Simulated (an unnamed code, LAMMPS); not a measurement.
## A frame of glassy nearly rigid 60TiO2-40SiO2 (mol %) from 1500 K (141 atoms): where an added charge goes

Does an extra electron or hole in a frame of glassy nearly rigid 60TiO2-40SiO2 (mol %) from 1500 K (141 atoms) stay spread out, or do the atoms trap it?

Program: the unnamed code. Level of theory: Kohn-Sham DFT, revPBE, PAW (set soft_2), plane waves. Results are calculated unless marked as measured.

### Step 1. The structure

The cell holds 141 atoms: 28 Ti, 19 Si and 94 O. Cell: a = 12.901 Å, b = 12.901 Å, c = 12.901 Å, α = 90.0°, β = 90.0°, γ = 90.0°. 141 atoms (28 Ti, 19 Si, 94 O) placed at random at 2.96 g/cm³, melted at 4000 K for 10 ps at fixed volume with the Morse and Coulomb pair potential with partial charges (Pedone, Malavasi, Menziani, Cormack and Segre, J. Phys. Chem. B 110, 11780 (2006)). Snapshot at the end of a hold of 10 ps at 1500 K and zero pressure.

Limits known from the start: The starting topology of bonds comes from the classical model, and needn't be the one that DFT or experiment would give. The Brillouin zone is sampled at Γ only, in a cell whose shortest periodic width is 13 Å.

### Step 2. Single point at the start

The forces at the start show how far the geometry lies from a minimum of this functional.

Contents of input.yaml:

```yaml
crystal:
  lattice:
    - [12.90086, 0.0, 0.0]
    - [0.0, 12.90086, 0.0]
    - [0.0, 0.0, 12.90086]
  atoms:
    - { symbol: Ti, position: [0.50137, 0.91934, 0.83233] }
    - { symbol: Ti, position: [0.81094, 0.68322, 0.68406] }
    - { symbol: Ti, position: [0.51243, 0.11742, 0.10007] }
    - { symbol: Ti, position: [0.32727, 0.85922, 0.31743] }
    - { symbol: Ti, position: [0.68524, 0.29624, 0.90678] }
    - { symbol: Ti, position: [0.93638, 0.82848, 0.30964] }
    - { symbol: Ti, position: [0.48001, 0.83685, 0.0904] }
    - { symbol: Ti, position: [0.09882, 0.9409, 0.0169] }
    - { symbol: Ti, position: [0.11362, 0.32142, 0.99677] }
    - { symbol: Ti, position: [0.82469, 0.27782, 0.5773] }
    - { symbol: Ti, position: [0.98449, 0.05946, 0.4034] }
    - { symbol: Ti, position: [0.90401, 0.45747, 0.22417] }
    - { symbol: Ti, position: [0.78408, 0.6518, 0.36798] }
    - { symbol: Ti, position: [0.61055, 0.8412, 0.32131] }
    - { symbol: Ti, position: [0.62414, 0.48717, 0.52729] }
    - { symbol: Ti, position: [0.10352, 0.48138, 0.57223] }
    - { symbol: Ti, position: [0.62602, 0.86207, 0.5958] }
    - { symbol: Ti, position: [0.25052, 0.71775, 0.10363] }
    - { symbol: Ti, position: [0.27029, 0.94845, 0.8243] }
    - { symbol: Ti, position: [0.59314, 0.44676, 0.11238] }
    - { symbol: Ti, position: [0.45224, 0.19072, 0.76382] }
    - { symbol: Ti, position: [0.23691, 0.29625, 0.35559] }
    - { symbol: Ti, position: [0.35122, 0.32737, 0.10244] }
    - { symbol: Ti, position: [0.93392, 0.86516, 0.82067] }
    - { symbol: Ti, position: [0.73446, 0.63293, 0.9897] }
    - { symbol: Ti, position: [0.07438, 0.24836, 0.7372] }
    - { symbol: Ti, position: [0.22772, 0.68879, 0.50231] }
    - { symbol: Ti, position: [0.54505, 0.57621, 0.77338] }
    - { symbol: Si, position: [0.10717, 0.60938, 0.28504] }
    - { symbol: Si, position: [0.71408, 0.04312, 0.94917] }
    - { symbol: Si, position: [0.99557, 0.32238, 0.41081] }
    - { symbol: Si, position: [0.97133, 0.50845, 0.94237] }
    [... 103 atom lines left out ...]
    - { symbol: O, position: [0.40834, 0.03831, 0.80008] }
    - { symbol: O, position: [0.15928, 0.16244, 0.67084] }
    - { symbol: O, position: [0.8578, 0.97356, 0.76149] }
    - { symbol: O, position: [0.59932, 0.54518, 0.6488] }
    - { symbol: O, position: [0.20418, 0.9971, 0.92958] }
    - { symbol: O, position: [0.45778, 0.9886, 0.09918] }
kpoints:
  mp_grid: { grid: [1, 1, 1] }
hamiltonian:
  xc: revpbe
scf:
  occupations: { method: gaussian, width: 0.05 }
output:
  forces: true
```

Started as:

```sh
> dft run input.yaml --threads 8 --pin off --max-ram 15872MiB --backend cpu --events-out ev --progress --plain --runs-dir out
```

Numbers of over 12 decimals in the logs are rounded to 6 here.

What it wrote:

```text
[...]
Pseudopotentials: kind: paw
Pseudopotential: Ti, paw, valence charge 12, recommended cutoff 420 eV (normal), Ti.paw
Pseudopotential: Si, paw, valence charge 4, recommended cutoff 420 eV (normal), Si.paw
Pseudopotential: O, paw, valence charge 6, recommended cutoff 420 eV (normal), O.paw
[...]
Crystal: 141 atoms, lattice volume = 2147.118 Å³
Basis set: ecut = 420 eV, 41923 PW (Γ), exchange–correlation on 180×180×180 points (8 copies of the dense FFT grid, shifted against one another)
Bands: 629, of which v1, the nominal top of the filled ones, is band 488 counted from 1 (487 counted from 0)
Symmetry: 1 space group operations
Space group: P1 (ITA 1), of the structure as read, at distance tolerance 1.3e-4 Å
k-points: 1
[...]
Initial density: superposition of atomic densities (neutral atoms: chi_scale 0, normalization atom), corrected by the library's trained network
Initial wavefunctions: pseudopotential atomic-orbital guess
[...]
SCF iter   1: F=—  HF=-135797.751574 eV  |F-HF|=—  |Δ(HF+E_count)|=         —  Δρ=5.73e-3  dr2=9.85e-1  ethr=1.77e-3  ⟨swp⟩=6.0  Hψ=2411  notcnv=0  defer=83
preconditioner: auto → Resta (q_TF=auto, 2.392 Å⁻¹)  ε∞=4.9  [insulator: Δε(μ)=1.380 eV  Ē_g=11.143 eV  σ=0.050 eV  W_gap=1.00  n_scr=484 (ndim 8)  ℏωp=22.0 eV  f_vac=0.212  D(μ)=0.00/eV (n_scr^D=0)  ε∞_Penn≈4.9]
SCF iter   2: F=—  HF=-135797.667702 eV  |F-HF|=—  |Δ(HF+E_count)|=   8.39e-2  Δρ=3.78e-3  dr2=2.98e-1  ethr=1.01e-4  ⟨swp⟩=3.0  Hψ=1224  notcnv=0  defer=135
SCF iter   3: F=—  HF=-135797.660618 eV  |F-HF|=—  |Δ(HF+E_count)|=   7.08e-3  Δρ=2.31e-3  dr2=1.65e-1  ethr=3.06e-5  ⟨swp⟩=3.0  Hψ=990  notcnv=0  defer=72
automatic band count: iteration 3 solves 566 bands in place of 629: the levels show a gap, and the empty bands left out lie too high to hold charge; the band table lists the bands solved (type scf.n_extra_bands for more)
SCF iter   4: F=—  HF=-135797.658374 eV  |F-HF|=—  |Δ(HF+E_count)|=   2.24e-3  Δρ=1.17e-3  dr2=4.75e-2  ethr=1.69e-5  ⟨swp⟩=3.0  Hψ=989  notcnv=0  defer=72
SCF iter   5: F=—  HF=-135797.658291 eV  |F-HF|=—  |Δ(HF+E_count)|=   8.39e-5  Δρ=4.69e-4  dr2=7.26e-3  ethr=4.86e-6  ⟨swp⟩=2.0  Hψ=1145  notcnv=0  defer=72
[...]
SCF iter  14: F=—  HF=-135797.661492 eV  |F-HF|=—  |Δ(HF+E_count)|=   4.08e-8  Δρ=2.27e-6  dr2=1.46e-7  ethr=5.97e-11  ⟨swp⟩=2.0  Hψ=981  notcnv=0  defer=72
SCF iter  15: F=-135797.661492 eV  HF=-135797.661492 eV  |F-HF|=4.31e-9  |Δ(HF+E_count)|=   1.97e-8  Δρ=1.07e-6  dr2=3.04e-8  ethr=1.02e-11  ⟨swp⟩=3.0  Hψ=1546  notcnv=0
SCF 1 converged in 15 iterations: F = -135797.661492 eV  dr2 = 3.04e-8
[...]
SCF converged after 15 iterations
Free energy (F): -135797.661492 eV
Harris-Foulkes:  -135797.661492 eV  (|F-HF|=4.31e-9)
Internal energy: -135797.661492 eV  (E = F + TS)
E sigma→0 (E₀):  -135797.661492 eV
Fermi energy:    4.366764 eV
--- Per-component energies (eV) ---
[...]
Σ components = -135797.661492   (vs F -135797.661492, Δ=0.00e0)
--- Forces (eV/Å), atoms counted from 1 ---
  atom   1  Ti     1.46794871     3.14743620     0.85134085
  atom   2  Ti    -0.73479159     4.25579686     0.05362646
  atom   3  Ti     0.35169999    -3.86640723     2.76980081
  atom   4  Ti     1.04868421    -4.96067944    -3.17241078
[...]
atom 141  O     -0.85536458    -1.14228433     0.77953843
  max |Σ_I F_I| component: 5.36e-5 eV/Å
```

It took 26 s on 8 threads of Arm Neoverse V2, shared host; peak memory 3.4 GiB; 3.3 min of CPU time.

The r.m.s. force at the start is 2.2 eV/Å.

### Step 3. Relaxation

The atoms are relaxed in the fixed cell, aiming at the force tolerance of the input.

Contents of input.yaml:

```yaml
crystal:
  lattice:
    - [12.90086, 0.0, 0.0]
    - [0.0, 12.90086, 0.0]
    - [0.0, 0.0, 12.90086]
  atoms:
    [... the 141 atom lines of step 2 ...]
kpoints:
  mp_grid: { grid: [1, 1, 1] }
hamiltonian:
  xc: revpbe
scf:
  occupations: { method: gaussian, width: 0.05 }
output:
  forces: true
relax:
  f_tol: 0.05
  max_steps: 120
```

What it wrote:

```text
[...]
Crystal: 141 atoms, lattice volume = 2147.118 Å³
Basis set: ecut = 420 eV, 41923 PW (Γ), exchange–correlation on 180×180×180 points (8 copies of the dense FFT grid, shifted against one another)
Bands: 629, of which v1, the nominal top of the filled ones, is band 488 counted from 1 (487 counted from 0)
Symmetry: 1 space group operations
[...]
k-points: 1
[...]
SCF iter   1: F=—  HF=-135797.751576 eV  |F-HF|=—  |Δ(HF+E_count)|=         —  Δρ=5.73e-3  dr2=9.85e-1  ethr=1.77e-3  ⟨swp⟩=6.0  Hψ=2411  notcnv=0  defer=83
[...]
SCF iter   9: F=-135797.661475 eV  HF=-135797.661477 eV  |F-HF|=1.90e-6  |Δ(HF+E_count)|=   4.55e-5  Δρ=3.26e-5  dr2=2.99e-5  ethr=6.40e-9  ⟨swp⟩=2.0  Hψ=1612  notcnv=0
SCF 1 converged in 9 iterations: F = -135797.661475 eV  dr2 = 2.99e-5
[...]
relax step   1: F+E_penalty+E_count = -135797.66147484 eV  Δ(F+E_penalty+E_count) = +0.000e0 eV  max|allowed force component| = 8.000e0 eV/Å  Δτ_max = 0.0000 Å  (9 SCF iters, dr2 threshold 6.25e-5 eV, accepted)
[...]
relax step   2: F+E_penalty+E_count = -135815.33789684 eV  Δ(F+E_penalty+E_count) = -1.768e1 eV  max|allowed force component| = 4.190e0 eV/Å  Δτ_max = 0.1997 Å  (10 SCF iters, dr2 threshold 1.00e-4 eV, accepted)
[...]
relax step   3: F+E_penalty+E_count = -135824.53165515 eV  Δ(F+E_penalty+E_count) = -9.194e0 eV  max|allowed force component| = 1.473e0 eV/Å  Δτ_max = 0.1948 Å  (10 SCF iters, dr2 threshold 1.00e-4 eV, accepted)
relax step   4: F+E_penalty+E_count = -135827.07538601 eV  Δ(F+E_penalty+E_count) = -2.544e0 eV  max|allowed force component| = 9.856e-1 eV/Å  Δτ_max = 0.2000 Å  (9 SCF iters, dr2 threshold 1.00e-4 eV, accepted)
relax step   5: F+E_penalty+E_count = -135828.60825625 eV  Δ(F+E_penalty+E_count) = -1.533e0 eV  max|allowed force component| = 5.908e-1 eV/Å  Δτ_max = 0.2000 Å  (9 SCF iters, dr2 threshold 1.00e-4 eV, accepted)
relax step   6: F+E_penalty+E_count = -135829.28387805 eV  Δ(F+E_penalty+E_count) = -6.756e-1 eV  max|allowed force component| = 4.859e-1 eV/Å  Δτ_max = 0.2000 Å  (8 SCF iters, dr2 threshold 1.00e-4 eV, accepted)
relax step   7: F+E_penalty+E_count = -135829.66295168 eV  Δ(F+E_penalty+E_count) = -3.791e-1 eV  max|allowed force component| = 3.836e-1 eV/Å  Δτ_max = 0.1950 Å  (8 SCF iters, dr2 threshold 8.48e-5 eV, accepted)
relax step   8: F+E_penalty+E_count = -135829.94030420 eV  Δ(F+E_penalty+E_count) = -2.774e-1 eV  max|allowed force component| = 3.609e-1 eV/Å  Δτ_max = 0.2000 Å  (8 SCF iters, dr2 threshold 9.18e-5 eV, accepted)
relax step   9: F+E_penalty+E_count = -135830.05037899 eV  Δ(F+E_penalty+E_count) = -1.101e-1 eV  max|allowed force component| = 2.478e-1 eV/Å  Δτ_max = 0.2000 Å  (8 SCF iters, dr2 threshold 8.12e-5 eV, accepted)
relax step  10: F+E_penalty+E_count = -135830.07359453 eV  Δ(F+E_penalty+E_count) = -2.322e-2 eV  max|allowed force component| = 2.122e-1 eV/Å  Δτ_max = 0.0915 Å  (8 SCF iters, dr2 threshold 2.90e-5 eV, accepted)
relax step  11: F+E_penalty+E_count = -135830.07802537 eV  Δ(F+E_penalty+E_count) = -4.431e-3 eV  max|allowed force component| = 1.325e-1 eV/Å  Δτ_max = 0.0825 Å  (7 SCF iters, dr2 threshold 2.12e-5 eV, accepted)
relax step  12: F+E_penalty+E_count = -135830.08611802 eV  Δ(F+E_penalty+E_count) = -8.093e-3 eV  max|allowed force component| = 5.141e-2 eV/Å  Δτ_max = 0.0534 Å  (7 SCF iters, dr2 threshold 6.84e-6 eV, accepted)
relax step  13: F+E_penalty+E_count = -135830.08643613 eV  Δ(F+E_penalty+E_count) = -3.181e-4 eV  max|allowed force component| = 5.512e-2 eV/Å  Δτ_max = 0.0086 Å  (9 SCF iters, accepted)
[...]
relax step  14: F+E_penalty+E_count = -135830.08738178 eV  Δ(F+E_penalty+E_count) = -9.456e-4 eV  max|allowed force component| = 1.442e-2 eV/Å  Δτ_max = 0.0065 Å  (8 SCF iters, accepted)
SCF converged after 8 iterations
Free energy (F): -135830.087382 eV
[...]
Internal energy: -135830.087382 eV  (E = F + TS)
E sigma→0 (E₀):  -135830.087382 eV
Fermi energy:    4.384836 eV
[...]
--- Forces (eV/Å), atoms counted from 1 ---
  atom   1  Ti     0.01248227     0.00040289     0.00293719
  atom   2  Ti     0.01259833    -0.00296522    -0.00048804
  atom   3  Ti     0.00027333    -0.00233742    -0.00238281
  atom   4  Ti     0.00133415     0.00205623     0.00421282
  atom   5  Ti    -0.00636578     0.00806325     0.00511042
  atom   6  Ti     0.00007949     0.00320074     0.00009549
  atom   7  Ti    -0.00292863    -0.00023304     0.00655071
  atom   8  Ti    -0.00389341     0.00090824     0.00015566
  atom   9  Ti    -0.00179804    -0.00193634    -0.00207518
  atom  10  Ti    -0.00147059     0.00011580     0.00068249
  atom  11  Ti     0.00144567     0.00094538    -0.00063842
  atom  12  Ti    -0.00326842    -0.00538280     0.00055746
  atom  13  Ti    -0.00339680     0.00262802    -0.00162310
  atom  14  Ti    -0.00299500     0.00650370    -0.00462215
[...]
atom 140  O      0.00032971    -0.00082965     0.00331938
  atom 141  O     -0.00152711     0.00107504    -0.00123040
  max |Σ_I F_I| component: 5.61e-5 eV/Å
--- Relaxed structure (14 steps of the walk, 14 accepted, 0 SCFs on fresh bases) ---
  F+E_penalty+E_count = -135830.08738178 eV   max|allowed force component| = 1.442e-2 eV/Å
  atoms:
    - { symbol: Ti, position: [0.510708, 0.930076, 0.811527] }
    - { symbol: Ti, position: [0.813063, 0.685478, 0.694068] }
    - { symbol: Ti, position: [0.495722, 0.130256, 0.091796] }
    - { symbol: Ti, position: [0.327709, 0.861976, 0.316438] }
[...]
- { symbol: O, position: [0.433598, 1.006235, 0.089851] }
```

It took 4.2 min on 8 threads; peak memory 3.4 GiB.

The relaxation converged after 14 steps, 32.4 eV below its start, with a largest force component of 0.014 eV/Å.

(Continued in part 2 of 4.)

[Logs are printed without paths, hosts, clocks, repeated set-up lines and the standing remarks that a program may print on its own settings, such as how far it seeks lower states.]

[Hosts, paths, dates, database ids (printed as entryN), source tags and the programs' standing remarks are cut or masked in the printed files.]
